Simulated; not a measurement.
## AlNi (Pm-3m): stress along the axis against strain, fitted and tested on a withheld row

The database entry behind the starting cell differs from later determinations by our own check (about 0.2 % short), so it need not match the best structure at ambient conditions.

System: AlNi (Pm-3m), 1 Al and 1 Ni in the cell. From the study “AlNi (Pm-3m): modes against uniaxial strain along [001]”.

Method: DFT LDA, scalar-relativistic, plane waves, PAW; PAW set soft_1. Settings shared by all rows: cutoff 420 eV. The runs are without spin polarisation, although the cell has an odd electron count. The PAW files were made for PBE; the program adapts parts of them to the functional of the run, but their partial waves stay those of PBE, an approximation that was not tested in this session. Only the zone centre was solved, so an instability at another wavevector cannot show here.

Stress is positive in compression; energies are extrapolated to zero smearing, and E0 is that at rest; the edges not held and the atoms are relaxed in each cell; all runs use 16×16×16 k points and Methfessel-Paxton smearing of 0.2 eV.

The table, with one value held back:

| strain (%) | stress along the axis (GPa) |
| --- | --- |
| -4 | ? |
| -3 | 4.49 |
| -2 | 3.07 |
| -1 | 1.54 |
| 0 | 0.00 |
| 1 | -1.31 |
| 2 | -2.35 |
| 3 | -3.24 |
| 4 | -4.04 |

Q: What stress along the axis should the row at strain = -4 % hold? Fit a suitable law to the other rows.

**Law.** Hooke's law makes the stress proportional to the strain at first, and higher-order elasticity bends the line, so a cubic is fitted; stress is positive in compression. In symbols, σ = c0 + c1 x + c2 x² + c3 x³, x in %, with stress along the axis in GPa.

**Fit.** Least squares on 8 rows gives c0 = 0.068615, c1 = -1.3765, c2 = 0.059827 and c3 = 0.0075758.

| strain (%) | computed | fit | computed − fit |
| --- | --- | --- | --- |
| -3 | 4.49 | 4.532 | -0.042 |
| -2 | 3.07 | 3.000 | 0.070 |
| -1 | 1.54 | 1.497 | 0.043 |
| 0 | 0.00 | 0.069 | -0.069 |
| 1 | -1.31 | -1.240 | -0.070 |
| 2 | -2.35 | -2.384 | 0.034 |
| 3 | -3.24 | -3.318 | 0.078 |
| 4 | -4.04 | -3.995 | -0.045 |

The slope at zero strain gives a Young’s modulus of −100 c1 = 138 GPa along [001].

**Prediction.** At strain = -4 % the law predicts 6.047 GPa. The computed value is 5.96 GPa, 0.087 below the prediction (1.4 % of it). The row lies beyond the fitted rows, so this is an extrapolation. The miss is 1.5 times the rms residual of the fit, 0.058.

Wall times in the study that this comes from, which may hold more runs than are used here (LDA, AlNi, 2 atoms, cutoff 420 eV), all on 4 threads of Intel Xeon Platinum 8375C at 2.90GHz (Ice Lake), shared host:

| run | k-mesh | runs | wall time |
| --- | --- | --- | --- |
| cell relaxation | 8×8×8 | 1 | 2.1 s |
| cell relaxation | 14×14×14 | 1 | 4.6 s |
| cell relaxation | 16×16×16 | 9 | 5 to 16 s each |
| DFPT phonons | 16×16×16 | 9 | 13 to 32 s each |

[Hosts, paths, dates, database ids (printed as entryN), source tags and the programs' standing remarks are cut or masked in the printed files.]
